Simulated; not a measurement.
Entries from a set of simulations; values are calculated unless marked as measured.

```xyz
8
Lattice="6.526 0.000 0.000 -3.263 5.652 0.000 0.000 0.000 4.710" Properties=species:S:1:pos:R:3 pbc="T T T" subject="Effective band structure of LiHg3" method="DFT, LDA, plane-wave PAW, default files, scalar-relativistic" program="unnamed code" settings="cutoff 420 eV, 6×6×8 k-mesh, Fermi-Dirac occupations, smearing width 0.05 eV, photon energies (21.2, 150, 400, 1486.7, 5414.7) eV, gaussian fwhm 0.1 eV, lorentzian fwhm at zero 0.1 eV, lorentzian slope 0.03 eV per eV, sample temperature 300 K, light linear, analyser angle 10 deg from the beam (unpolarised) or the polarisation (linear), emission gaussian fwhm 0.2 eV, DOS k mesh 12×12×10, DOS method tetrahedron, spectral half width 0.15 eV, supercell matrix ([2, 0, 0], [0, 2, 0], [0, 0, 1]), paw" cost="1 run, 21 s in all on 4 threads of Intel Xeon Platinum 8488C (Sapphire Rapids), shared host (the runs of this entry)" notes="Spin–orbit coupling is left out, which matters for the heavy atoms here." least_gap_of_the_main_run_on_its_meshes_and_path="under 0.05 eV or none" weight_of_the_stored_levels_near_the_edges_6_ev_each_way_at_most_held_by_levels_of_under_half_a_state="32 %, in 6.1 levels a point" strongest_listed_peak_within_13_ev_of_the_zero_at_1486p7_ev="6.7 eV binding, mostly Hg 5d" strongest_listed_peak_within_13_ev_of_the_zero_at_21p2_ev="6.7 eV binding, mostly Hg 5d" hg_5d_centre_of_the_filled_part="-6.87 eV (10.0 states an atom)"
Hg    4.844    0.972    1.178
Hg    1.683    0.972    1.178
Hg    3.263    3.709    1.178
Hg   -1.580    4.680    3.533
Hg    1.580    4.680    3.533
Hg    0.000    1.943    3.533
Li    0.000    3.768    1.178
Li    3.263    1.884    3.533
```

[Logs are printed without paths, hosts, clocks, repeated set-up lines and the standing remarks that a program may print on its own settings, such as how far it seeks lower states.]

[Hosts, paths, dates, database ids (printed as entryN), source tags and the programs' standing remarks are cut or masked in the printed files.]

[Maps of the electrostatic potential energy from the program leave out the sawtooth potential of an applied field or a dipole correction, so their vacuum need not be flat; work functions include it.]
